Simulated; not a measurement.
# GaN under biaxial strain, [001] free

How do the gap, the valleys and the masses of GaN change in a film strained to its substrate, grown along [001]? The cell was relaxed beforehand at this level; its volume lies 0.5 % over that of the starting entry.

Method: DFT r2SCAN, scalar-relativistic, plane waves, PAW; PAW set soft_1.

The database entry behind the starting cell differs from later determinations by our own check (about 0.3 % short, ideal inner coordinate), so it need not match the best structure at ambient conditions.

## Step 1: The starting structure

Symmetry: P6_3mc, No. 186, hexagonal system. The conventional cell has a = 3.183 Å, b = 3.183 Å, c = 5.184 Å, α = 90.00°, β = 90.00°, γ = 120.00°. Nearest to Ga lie 4 N at 1.95 Å. Nearest to N lie 4 Ga at 1.95 Å. Farther neighbours and most contacts between anions are not listed.

## Step 2: Tighter thresholds

The runs that follow take small differences, which need a base closer to rest than an ordinary relaxation gives.

Contents of input.yaml:

```yaml
crystal:
  lattice:
    - [3.1831828241, 0.0, 0.0]
    - [-1.591591412, 2.7567171906, 0.0]
    - [0.0, 0.0, 5.1835525601]
  atoms:
    - { symbol: Ga, position: [0.3333333333, 0.6666666667, -0.000889747] }
    - { symbol: Ga, position: [0.6666666667, 0.3333333333, 0.499110253] }
    - { symbol: "N", position: [0.3333333333, 0.6666666667, 0.375889747] }
    - { symbol: "N", position: [0.6666666667, 0.3333333333, 0.875889747] }
kpoints:
  mp_grid: { grid: [9, 9, 4] }
hamiltonian:
  xc: r2scan
  pseudopotentials: { kind: paw, paw: { folder: soft_1 } }
scf:
  occupations: { method: fixed }
output:
  forces: true
  stress: true
  eigenvalues: true
basis:
  ecutwfc: 600.0
relax:
  adjacent_minimum: "off"
  f_tol: 0.001
  max_steps: 60
  cell: { stress_tol: 0.01 }
```

Run with:

```console
dft run input.yaml --threads 4 --pin off --max-ram 9216MiB --backend cpu --events-out ev --progress --plain --runs-dir out
```

Numbers of over 12 decimals in the logs are rounded to 6 here.

What it wrote:

```text
Engine: dft, x86_64-unknown-linux-gnu
Pseudopotentials: kind: paw
Pseudopotential: Ga, paw, valence charge 13, recommended cutoff 500 eV (meta_gga), soft_1/Ga.paw
Pseudopotential: N, paw, valence charge 5, recommended cutoff 500 eV (meta_gga), soft_1/N.paw
Functional definition: r2SCAN
  parameter k0 = 0.174
  parameter k1 = 0.065
  parameter a1 = 4.9479
[...]
cell:  # Å, volume = 45.4864 Å³
    - [3.183183, -2.8867471211767698e-11, 0.0]
    - [-1.591591, 2.756717, 0.0]
    - [0.0, 0.0, 5.1835525601]
  atoms:
    - { symbol: Ga, position: [0.333333, 0.666667, -0.000889747] }
    - { symbol: Ga, position: [0.666667, 0.333333, 0.499110253] }
    - { symbol: N, position: [0.333333, 0.666667, 0.375889747] }
    - { symbol: N, position: [0.666667, 0.333333, 0.875890] }
[key lines of the parts left out:]
SCF converged after 6 iterations
Free energy (F): -8352.785633 eV
Fermi energy:    9.471133 eV
P = ⅓ Tr σ = 0.0017 GPa (0.017 kbar)
```

It took 25 s on 4 threads of Intel Xeon at 2.50GHz (Skylake/Cascade Lake), shared host; peak memory 0.56 GiB.

Little changed from the start: no atom moved by 0.005 Å and no cell edge by 0.1 %.

A gap read on the k-mesh alone can miss the band edges.

This step gave:

| Item | Value |
| --- | --- |
| free energy | -8352.7856 eV |
| pressure | 0.001749 GPa |
| energy per atom | -2088.1964 eV |
| volume per atom | 11.37 Å³/atom |
| VBM k | 0, 0, 0 |
| CBM k | 0, 0, 0 |
| gap on the ground-state mesh | 2.352 eV |
| direct gap on the ground-state mesh | 2.352 eV |

## Step 3: Cell, strain +0 %

The free atoms are relaxed at fixed cell.

The unstrained member of the series.

input.yaml, as its differences from that of step 2:

```diff
@@ -16,3 +16,3 @@
 scf:
-  occupations: { method: fixed }
+  occupations: { method: gaussian, width: 0.02 }
 output:
@@ -27,2 +27 @@
   max_steps: 60
-  cell: { stress_tol: 0.01 }
```

What it wrote:

```text
[...]
--- Relaxed structure (2 steps of the walk, 2 accepted, 0 SCFs on fresh bases) ---
  F+E_penalty+E_count = -8352.78563254 eV   max|allowed force component| = 1.116e-4 eV/Å
  atoms:
    - { symbol: Ga, position: [0.333333, 0.666667, -0.000889747] }
    - { symbol: Ga, position: [0.666667, 0.333333, 0.499110253] }
    - { symbol: N, position: [0.333333, 0.666667, 0.375889747] }
    - { symbol: N, position: [0.666667, 0.333333, 0.875890] }
[key lines of the parts left out:]
SCF converged after 2 iterations
Free energy (F): -8352.785633 eV
Fermi energy:    10.647379 eV
P = ⅓ Tr σ = 0.0017 GPa (0.017 kbar)
```

Wall time 29 s (4 threads); peak memory 0.56 GiB; 61 s of CPU time.

No atom moved by 0.005 Å in the relaxation.

The pressure is 0.00 GPa.

## Step 4: Band edges, strain +0 %

Central differences along 13 directions give the curvature at each extremum. Two step lengths are used, which the caption names.

input.yaml, the sections that differ from step 3:

```yaml
scf:
  occupations: { method: gaussian, width: 0.01 }
  n_extra_bands: 10
output:
  eigenvalues: true
  eigenstates:
    kpoints:
      - [0.0, 0.0, 0.0]
      - [0.004052954, -0.002026477, 0.0]
      - [0.0, 0.003509961, 0.0]
      - [0.0, 0.0, 0.006599904]
      - [0.002865871, 0.001048982, 0.0]
      - [0.002865871, -0.003914853, 0.0]
      - [0.002865871, -0.001432936, 0.004666837]
      - [0.002865871, -0.001432936, -0.004666837]
      [... 98 more points cut here ...]
checkpoint:
  read: start.run
  write: ck
  compress: false
  write_wavefunctions: false
  write_every: 100000
# crystal, kpoints, hamiltonian, basis: as in step 3
# relax: removed
```

What it wrote:

```text
[...]
Crystal: 4 atoms, lattice volume = 45.486 Å³
Basis set: ecut = 600 eV, 1521 PW (Γ), exchange–correlation on 108×108×180 points (64 copies of the dense FFT grid, shifted against one another)
Bands: 28, of which v1, the nominal top of the filled ones, is band 18 counted from 1 (17 counted from 0)
Symmetry: 12 space group operations
[...]
k-points: 36 of 324 (time reversal used)
[...]
--- Band table (eV; the first three rows and the last of 36) ---
  k-point 0: bands = [... 14 lower, 8.4034, 9.4351, 9.4711, 9.4711, 11.8235, 14.3066, 19.4463, 20.0766, ... 6 higher]
  k-point 1: bands = [... 14 lower, 8.5532, 8.5532, 9.3084, 9.3084, 13.0325, 14.4085, 19.0256, 19.7546, ... 6 higher]
  k-point 2: bands = [... 14 lower, 8.9243, 8.9243, 8.9243, 8.9243, 14.2530, 14.2530, 18.6684, 18.6684, ... 6 higher]
  k-point 35: bands = [... 14 lower, 5.1736, 5.1736, 7.9462, 7.9462, 16.5040, 16.5040, 17.3533, 17.3533, ... 6 higher]
[key lines of the parts left out:]
SCF converged after 2 iterations
Free energy (F): -8352.785633 eV
Fermi energy:    10.647335 eV
```

The job ended after 19 s (4 threads; peak memory 0.54 GiB; 60 s of CPU time).

Principal masses from central differences at 0.008 and 0.03 1/Å; none where several bands meet, where no mass tensor could be fitted or where the gap at the point is too small for a parabola. Band extrema:

| band | point | k1 | k2 | k3 | valleys in the zone | degeneracy | E - E_VBM (eV) | direct gap there (eV) | m1 (m_e) | m2 (m_e) | m3 (m_e) | DOS mass of one valley (m_e) | conductivity mass (m_e) | non-parabolicity (1/eV) |
| --- | --- | --- | --- | --- | --- | --- | --- | --- | --- | --- | --- | --- | --- | --- |
| conduction | Γ | 0 | 0 | 0 | 1 | 1 | 2.352 | 2.352 | 0.17 | 0.188 | 0.188 | 0.182 | 0.182 | - |
| valence | Γ | 0 | 0 | 0 | 1 | 2 | 0 | 2.352 | - | - | - | - | - | - |

The gap is 2.352 eV.

## Step 5: Cell, strain -0.5 %

The strain in the plane is imposed. The free axis is adjusted in a few runs until its stress vanishes, with the ions relaxed where symmetry leaves them free; the last run is shown.

The cell differs from the one that the last finished run ended in (a 3.183 → 3.167 Å, b 3.183 → 3.167 Å, c 5.184 → 5.196 Å).

Contents of input.yaml:

```yaml
crystal:
  lattice:
    - [3.16726691, 0.0, 0.0]
    - [-1.583633455, 2.7429336046, 0.0]
    - [0.0, 0.0, 5.195848298]
  atoms:
    - { symbol: Ga, position: [0.3333333333, 0.6666666667, -0.000889747] }
    - { symbol: Ga, position: [0.6666666667, 0.3333333333, 0.499110253] }
    - { symbol: "N", position: [0.3333333333, 0.6666666667, 0.375889747] }
    - { symbol: "N", position: [0.6666666667, 0.3333333333, 0.875889747] }
kpoints:
  mp_grid: { grid: [9, 9, 4] }
hamiltonian:
  xc: r2scan
  pseudopotentials: { kind: paw, paw: { folder: soft_1 } }
scf:
  occupations: { method: gaussian, width: 0.02 }
output:
  forces: true
  stress: true
  eigenvalues: true
basis:
  ecutwfc: 600.0
relax:
  adjacent_minimum: "off"
  f_tol: 0.001
  max_steps: 60
```

What it wrote:

```text
[...]
Crystal: 4 atoms, lattice volume = 45.139 Å³
Basis set: ecut = 600 eV, 1521 PW (Γ), exchange–correlation on 108×108×180 points (64 copies of the dense FFT grid, shifted against one another)
Bands: 22, of which v1, the nominal top of the filled ones, is band 18 counted from 1 (17 counted from 0)
Symmetry: 12 space group operations
[...]
--- Relaxed structure (4 steps of the walk, 4 accepted, 0 SCFs on fresh bases) ---
  F+E_penalty+E_count = -8352.78240745 eV   max|allowed force component| = 1.432e-4 eV/Å
  atoms:
    - { symbol: Ga, position: [0.333333, 0.666667, -0.000275153] }
    - { symbol: Ga, position: [0.666667, 0.333333, 0.499725] }
    - { symbol: N, position: [0.333333, 0.666667, 0.375275] }
    - { symbol: N, position: [0.666667, 0.333333, 0.875275] }
[key lines of the parts left out:]
SCF converged after 2 iterations
Free energy (F): -8352.782407 eV
Fermi energy:    10.791608 eV
P = ⅓ Tr σ = 1.5286 GPa (15.286 kbar)
```

It took 29 s on 4 threads; peak memory 0.57 GiB.

Hardly anything moved in the relaxation; the energy changed by under 0.2 meV an atom.

With a free strain of +0.24 %, built into this cell, the stress on the free axis is gone.

## Step 6: Band edges, strain -0.5 %

Contents of input.yaml:

```yaml
crystal:
  lattice:
    - [3.16726691, 0.0, 0.0]
    - [-1.583633455, 2.7429336046, 0.0]
    - [0.0, 0.0, 5.195848298]
  atoms:
    - { symbol: Ga, position: [0.3333333333, 0.6666666667, -0.000275153] }
    - { symbol: Ga, position: [0.6666666667, 0.3333333333, 0.499724847] }
    - { symbol: "N", position: [0.3333333333, 0.6666666667, 0.375275153] }
    - { symbol: "N", position: [0.6666666667, 0.3333333333, 0.875275153] }
kpoints:
  mp_grid: { grid: [9, 9, 4] }
hamiltonian:
  xc: r2scan
  pseudopotentials: { kind: paw, paw: { folder: soft_1 } }
scf:
  occupations: { method: gaussian, width: 0.01 }
  n_extra_bands: 10
output:
  eigenvalues: true
  eigenstates:
    kpoints:
      - [0.0, 0.0, 0.0]
      - [0.004032689, -0.002016345, 0.0]
      - [0.0, 0.003492412, 0.0]
      - [0.0, 0.0, 0.00661556]
      - [0.002851542, 0.001043737, 0.0]
      - [0.002851542, -0.003895279, 0.0]
      - [0.002851542, -0.001425771, 0.004677907]
      - [0.002851542, -0.001425771, -0.004677907]
      [... 98 more points cut here ...]
basis:
  ecutwfc: 600.0
checkpoint:
  read: start.run
  write: ck
  compress: false
  write_wavefunctions: false
  write_every: 100000
```

What it wrote:

```text
[...]
Crystal: 4 atoms, lattice volume = 45.139 Å³
Basis set: ecut = 600 eV, 1521 PW (Γ), exchange–correlation on 108×108×180 points (64 copies of the dense FFT grid, shifted against one another)
Bands: 28, of which v1, the nominal top of the filled ones, is band 18 counted from 1 (17 counted from 0)
Symmetry: 12 space group operations
[...]
k-points: 36 of 324 (time reversal used)
[...]
--- Band table (eV; the first three rows and the last of 36) ---
  k-point 0: bands = [... 14 lower, 8.5462, 9.5202, 9.6032, 9.6032, 11.9799, 14.5596, 19.5521, 20.3091, ... 6 higher]
  k-point 1: bands = [... 14 lower, 8.6945, 8.6945, 9.4419, 9.4419, 13.1939, 14.6470, 19.1414, 19.8546, ... 6 higher]
  k-point 2: bands = [... 14 lower, 9.0617, 9.0617, 9.0617, 9.0617, 14.4479, 14.4479, 18.7998, 18.7998, ... 6 higher]
  k-point 35: bands = [... 14 lower, 5.2534, 5.2534, 8.0105, 8.0105, 16.6149, 16.6149, 17.4515, 17.4515, ... 6 higher]
[key lines of the parts left out:]
SCF converged after 2 iterations
Free energy (F): -8352.782407 eV
Fermi energy:    10.791565 eV
```

It took 17 s on 4 threads; peak memory 0.54 GiB.

Principal masses from central differences at 0.008 and 0.03 1/Å; none where several bands meet, where no mass tensor could be fitted or where the gap at the point is too small for a parabola. Band extrema:

```
      band  point  k1  k2  k3  valleys in the zone  degeneracy  E - E_VBM (eV)  direct gap there (eV)  m1 (m_e)  m2 (m_e)  m3 (m_e)  DOS mass of one valley (m_e)  conductivity mass (m_e)  non-parabolicity (1/eV)
conduction      Γ   0   0   0                    1           1           2.377                  2.377      0.17     0.193     0.193                         0.185                    0.184                        -
   valence      Γ   0   0   0                    1           2               0                  2.377         -         -         -                             -                        -                        -
```

The gap is 2.377 eV, +24 meV against the first member of the series.

## Step 7: Cell, strain +0.5 %

The cell differs from the one that the last finished run ended in (a 3.167 → 3.199 Å, b 3.167 → 3.199 Å, c 5.196 → 5.171 Å).

Contents of input.yaml:

```yaml
crystal:
  lattice:
    - [3.1990987382, 0.0, 0.0]
    - [-1.5995493691, 2.7705007765, 0.0]
    - [0.0, 0.0, 5.1712568222]
  atoms:
    - { symbol: Ga, position: [0.3333333333, 0.6666666667, -0.000889747] }
    - { symbol: Ga, position: [0.6666666667, 0.3333333333, 0.499110253] }
    - { symbol: "N", position: [0.3333333333, 0.6666666667, 0.375889747] }
    - { symbol: "N", position: [0.6666666667, 0.3333333333, 0.875889747] }
kpoints:
  mp_grid: { grid: [9, 9, 4] }
hamiltonian:
  xc: r2scan
  pseudopotentials: { kind: paw, paw: { folder: soft_1 } }
scf:
  occupations: { method: gaussian, width: 0.02 }
output:
  forces: true
  stress: true
  eigenvalues: true
basis:
  ecutwfc: 600.0
relax:
  adjacent_minimum: "off"
  f_tol: 0.001
  max_steps: 60
```

What it wrote:

```text
[...]
Crystal: 4 atoms, lattice volume = 45.833 Å³
Basis set: ecut = 600 eV, 1545 PW (Γ), exchange–correlation on 108×108×180 points (64 copies of the dense FFT grid, shifted against one another)
Bands: 22, of which v1, the nominal top of the filled ones, is band 18 counted from 1 (17 counted from 0)
Symmetry: 12 space group operations
[...]
--- Relaxed structure (5 steps of the walk, 5 accepted, 0 SCFs on fresh bases) ---
  F+E_penalty+E_count = -8352.78247562 eV   max|allowed force component| = 1.108e-4 eV/Å
  atoms:
    - { symbol: Ga, position: [0.333333, 0.666667, -0.00148859] }
    - { symbol: Ga, position: [0.666667, 0.333333, 0.498511] }
    - { symbol: N, position: [0.333333, 0.666667, 0.376489] }
    - { symbol: N, position: [0.666667, 0.333333, 0.876489] }
[key lines of the parts left out:]
SCF converged after 2 iterations
Free energy (F): -8352.782476 eV
Fermi energy:    10.508206 eV
P = ⅓ Tr σ = -1.4663 GPa (-14.663 kbar)
```

Wall time 33 s (4 threads); peak memory 0.5 GiB.

No atom moved by 0.005 Å in the relaxation.

With a free strain of -0.24 %, built into this cell, the stress on the free axis is gone.

## Step 8: Band edges, strain +0.5 %

Contents of input.yaml:

```yaml
crystal:
  lattice:
    - [3.1990987382, 0.0, 0.0]
    - [-1.5995493691, 2.7705007765, 0.0]
    - [0.0, 0.0, 5.1712568222]
  atoms:
    - { symbol: Ga, position: [0.3333333333, 0.6666666667, -0.0014885862] }
    - { symbol: Ga, position: [0.6666666667, 0.3333333333, 0.4985114138] }
    - { symbol: "N", position: [0.3333333333, 0.6666666667, 0.3764885862] }
    - { symbol: "N", position: [0.6666666667, 0.3333333333, 0.8764885862] }
kpoints:
  mp_grid: { grid: [9, 9, 4] }
hamiltonian:
  xc: r2scan
  pseudopotentials: { kind: paw, paw: { folder: soft_1 } }
scf:
  occupations: { method: gaussian, width: 0.01 }
  n_extra_bands: 10
output:
  eigenvalues: true
  eigenstates:
    kpoints:
      - [0.0, 0.0, 0.0]
      - [0.004073219, -0.00203661, 0.0]
      - [0.0, 0.003527511, 0.0]
      - [0.0, 0.0, 0.006584249]
      - [0.002880201, 0.001054227, 0.0]
      - [0.002880201, -0.003934427, 0.0]
      - [0.002880201, -0.0014401, 0.004655767]
      - [0.002880201, -0.0014401, -0.004655767]
      [... 98 more points cut here ...]
basis:
  ecutwfc: 600.0
checkpoint:
  read: start.run
  write: ck
  compress: false
  write_wavefunctions: false
  write_every: 100000
```

What it wrote:

```text
[...]
Crystal: 4 atoms, lattice volume = 45.833 Å³
Basis set: ecut = 600 eV, 1545 PW (Γ), exchange–correlation on 108×108×180 points (64 copies of the dense FFT grid, shifted against one another)
Bands: 28, of which v1, the nominal top of the filled ones, is band 18 counted from 1 (17 counted from 0)
Symmetry: 12 space group operations
[...]
k-points: 36 of 324 (time reversal used)
[...]
--- Band table (eV; the first three rows and the last of 36) ---
  k-point 0: bands = [... 14 lower, 8.2632, 9.3421, 9.3421, 9.3499, 11.6665, 14.0574, 19.3418, 19.8482, ... 6 higher]
  k-point 1: bands = [... 14 lower, 8.4147, 8.4147, 9.1778, 9.1778, 12.8720, 14.1735, 18.9113, 19.6583, ... 6 higher]
  k-point 2: bands = [... 14 lower, 8.7898, 8.7898, 8.7898, 8.7898, 14.0606, 14.0606, 18.5397, 18.5397, ... 6 higher]
  k-point 35: bands = [... 14 lower, 5.0961, 5.0961, 7.8832, 7.8832, 16.3945, 16.3945, 17.2546, 17.2546, ... 6 higher]
[key lines of the parts left out:]
SCF converged after 2 iterations
Free energy (F): -8352.782476 eV
Fermi energy:    10.508207 eV
```

Wall time 15 s (4 threads); peak memory 0.5 GiB; 51 s of CPU time.

Principal masses from central differences at 0.008 and 0.03 1/Å; none where several bands meet, where no mass tensor could be fitted or where the gap at the point is too small for a parabola. Band extrema:

```csv
band,point,k1,k2,k3,valleys in the zone,degeneracy,E - E_VBM (eV),direct gap there (eV),m1 (m_e),m2 (m_e),m3 (m_e),DOS mass of one valley (m_e),conductivity mass (m_e),non-parabolicity (1/eV)
conduction,Γ,0,0,0,1,1,2.317,2.317,0.169,0.184,0.184,0.179,0.179,-
valence,Γ,0,0,0,1,1,0,2.317,-,-,-,-,-,-
```

The gap is 2.317 eV, -36 meV against the first member of the series. An edge has no usable curvature at the listed point, so the true extremum may lie a little off it.

## Step 9: Cell, strain -1 %

The cell differs from the one that the last finished run ended in (a 3.199 → 3.151 Å, b 3.199 → 3.151 Å, c 5.171 → 5.208 Å).

Contents of input.yaml:

```yaml
crystal:
  lattice:
    - [3.1513509959, 0.0, 0.0]
    - [-1.5756754979, 2.7291500187, 0.0]
    - [0.0, 0.0, 5.2081440358]
  atoms:
    - { symbol: Ga, position: [0.3333333333, 0.6666666667, -0.000889747] }
    - { symbol: Ga, position: [0.6666666667, 0.3333333333, 0.499110253] }
    - { symbol: "N", position: [0.3333333333, 0.6666666667, 0.375889747] }
    - { symbol: "N", position: [0.6666666667, 0.3333333333, 0.875889747] }
kpoints:
  mp_grid: { grid: [9, 9, 4] }
hamiltonian:
  xc: r2scan
  pseudopotentials: { kind: paw, paw: { folder: soft_1 } }
scf:
  occupations: { method: gaussian, width: 0.02 }
output:
  forces: true
  stress: true
  eigenvalues: true
basis:
  ecutwfc: 600.0
relax:
  adjacent_minimum: "off"
  f_tol: 0.001
  max_steps: 60
```

What it wrote:

```text
[...]
Crystal: 4 atoms, lattice volume = 44.793 Å³
Basis set: ecut = 600 eV, 1521 PW (Γ), exchange–correlation on 108×108×180 points (64 copies of the dense FFT grid, shifted against one another)
Bands: 22, of which v1, the nominal top of the filled ones, is band 18 counted from 1 (17 counted from 0)
Symmetry: 12 space group operations
[...]
--- Relaxed structure (5 steps of the walk, 5 accepted, 0 SCFs on fresh bases) ---
  F+E_penalty+E_count = -8352.77259098 eV   max|allowed force component| = 1.945e-4 eV/Å
  atoms:
    - { symbol: Ga, position: [0.333333, 0.666667, 0.000357578] }
    - { symbol: Ga, position: [0.666667, 0.333333, 0.500358] }
    - { symbol: N, position: [0.333333, 0.666667, 0.374642] }
    - { symbol: N, position: [0.666667, 0.333333, 0.874642] }
[key lines of the parts left out:]
SCF converged after 2 iterations
Free energy (F): -8352.772591 eV
Fermi energy:    10.936996 eV
P = ⅓ Tr σ = 3.1144 GPa (31.144 kbar)
```

The job ended after 41 s (4 threads; peak memory 0.57 GiB; 1.9 min of CPU time).

Step by step:

| step | energy less that of the first step (eV) | largest force component (eV/Å) |
| --- | --- | --- |
| 1 | 0.0000 | 0.1565 |
| 2 | -0.0010 | 0.1099 |
| 3 | -0.0021 | 0.0016 |
| 4 | -0.0021 | 0.0020 |
| 5 | -0.0021 | 0.0002 |

The run keeps the 12 symmetry operations that it works with, so distortions that break them were not tested.

With a free strain of +0.47 %, built into this cell, the stress on the free axis is gone.

[end of part 1 of 3]

[Launcher and loader lines and one remark on files are left out of these logs.]

[Logs are printed without paths, hosts, clocks, repeated set-up lines and the standing remarks that a program may print on its own settings, such as how far it seeks lower states.]

[Hosts, paths, dates, database ids (printed as entryN), source tags and the programs' standing remarks are cut or masked in the printed files.]
